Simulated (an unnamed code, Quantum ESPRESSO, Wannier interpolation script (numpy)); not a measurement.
# MnSb: cost and accuracy of the Hall conductivities, part 3 of 3

Aim: repeat the whole chain for MnSb with tighter settings, and see what each step buys.

unnamed code; PBE, plane waves, spinors with spin–orbit coupling; Wannier interpolation.

So far. Step 10 (Sums over the zone): On the meshes from coarse to fine the spin Hall component z:xy at 300 K reads 153, 165 and 161 (hbar/e) S/cm. The last step changes it by about 3 %, so at the Fermi energy the sum has settled for this model.

The database entry behind the starting cell differs from later determinations by our own check (a about 0.5 % long), so it need not match the best structure at ambient conditions.

## (11) Side by side

```csv
run,Hall conductivity along the spin axis (S/cm),spin Hall conductivity ((hbar/e) S/cm),"miss along the path near the Fermi energy, r.m.s. (eV)",core-minutes
"910 eV, SCF 5×5×3, Wannier 3×3×3",-612,151,0.0334,26
"1040 eV, SCF 6×6×4, Wannier 4×4×3",-670,186,0.0165,44
"1310 eV, SCF 7×7×5, Wannier 5×5×3",-605,161,0.0152,65
```

The runs together. Table of anomalous Hall conductivity by shift of the Fermi energy, zero at the neutral filling:

```
shift of the Fermi energy (eV)  910 eV, SCF 5×5×3, Wannier 3×3×3 (S/cm)  1040 eV, SCF 6×6×4, Wannier 4×4×3 (S/cm)  1310 eV, SCF 7×7×5, Wannier 5×5×3 (S/cm)
                         -1.50                                      399                                       312                                       321
                         -1.40                                      169                                       367                                       410
                         -1.30                                     -136                                       -26                                      20.1
                         -1.20                                     -538                                      -474                                      -432
                         -1.10                                     -503                                      -469                                      -431
                         -1.00                                     -287                                      -372                                      -310
                         -0.90                                     -167                                      -505                                      -361
                         -0.80                                     -375                                      -411                                      -384
                         -0.65                                     -288                                      -391                                      -377
                         -0.55                                     -171                                      -307                                      -296
                         -0.45                                     -1.3                                      -307                                      -258
                         -0.35                                     -735                                      -409                                      -430
                         -0.25                                     -545                                      -521                                      -517
                         -0.15                                     -503                                      -728                                      -583
                         -0.05                                     -570                                      -660                                      -595
                          0.00                                     -612                                      -670                                      -605
                          0.05                                     -699                                      -700                                      -682
                          0.15                                     -842                                      -822                                      -767
                          0.25                                     -844                                      -879                                      -823
                          0.35                                     -615                                      -677                                      -777
                          0.45                                     -340                                      -347                                      -317
                          0.55                                     -244                                      -107                                     -68.8
                          0.65                                     -750                                      -791                                      -754
                          0.80                                     -500                                      -504                                      -462
                          0.90                                      119                                     -29.6                                     -59.9
                          1.00                                      284                                       101                                      23.3
                          1.10                                     -249                                      -494                                      -429
                          1.20                                     -453                                      -660                                      -624
                          1.30                                     -610                                      -581                                      -534
                          1.40                                     -436                                      -267                                      -191
                          1.50                                     -183                                       365                                       169
```

## (12) Results

```yaml
hall_conductivity_along_the_spin_axis_910_ev_scf_5x5x3_wannier_3x3x3: -612 S/cm, in doubt
hall_conductivity_along_the_spin_axis_1040_ev_scf_6x6x4_wannier_4x4x3: -670 S/cm, in doubt
hall_conductivity_along_the_spin_axis_1310_ev_scf_7x7x5_wannier_5x5x3: -605 S/cm, in doubt
```

**Reading.** From the first to the last of the runs compared the Hall conductivity along the spin axis goes from -612 to -605 S/cm, at 2.5 times the cost; the last two runs differ by about 65, less than the last mesh step of their own sums (134), so at the Fermi energy no effect of these settings is shown. In doubt for 910 eV, SCF 5×5×3, Wannier 3×3×3: the Hall value (not converged in the mesh) and the spin Hall value (not converged in the mesh). In doubt for 1040 eV, SCF 6×6×4, Wannier 4×4×3: the Hall value (not converged in the mesh) and the spin Hall value (not converged in the mesh). In doubt for 1310 eV, SCF 7×7×5, Wannier 5×5×3: the Hall value (not converged in the mesh). The key l_leaves_out is set in some of the runs alone, so the orbital Hall values in their logs rest on different operators. The spin Hall value goes 151? → 186? → 161 (? marks a value in doubt). The net moment goes 7.00 → 6.82 → 6.87 μB, and the miss along the path 33 → 16 → 15 meV. Only the intrinsic part is computed; wherever there are carriers, scattering adds side-jump and skew parts of either sign. The typed magnetic state was kept; it was not shown to be the lowest, and a real sample may order otherwise.

Measured cost of this study's runs, whether or not they are used above (PBE, spin-orbit, MnSb, 4 atoms), all on 8 threads of Arm Neoverse V2, shared host:

| program | run | k-mesh | cutoff | wall time |
| --- | --- | --- | --- | --- |
| unnamed code | SCF and Wannier overlaps, from a saved state | 5×5×3 | 910 eV | 76 s |
| Wannier interpolation script | sums over meshes up to 75×75×75 | 3×3×3 | 910 eV | 74 s |
| Wannier interpolation script | sums over meshes up to 84×84×63 | 4×4×3 | 1040 eV | 1.7 min |
| Wannier interpolation script | sums over meshes up to 90×90×54 | 5×5×3 | 1310 eV | 2.2 min |

Each time is that of one step. Some steps read the files of earlier runs, which need not all be listed here.

[Logs and program files are shortened in this print: banners, set-up blocks, solver, clock and traceback lines can be left out without a mark of their own.]

[Logs are printed without paths, hosts, clocks, repeated set-up lines and the standing remarks that a program may print on its own settings, such as how far it seeks lower states.]

[Hosts, paths, dates, database ids (printed as entryN), source tags and the programs' standing remarks are cut or masked in the printed files.]

[Where a cell is said to come from a database of computed structures, the database is the Materials Project.]

[Lattice constants of own cells that a recipe calls measured were typed without a cited source.]

[This study's Quantum ESPRESSO runs used version 7.5.]
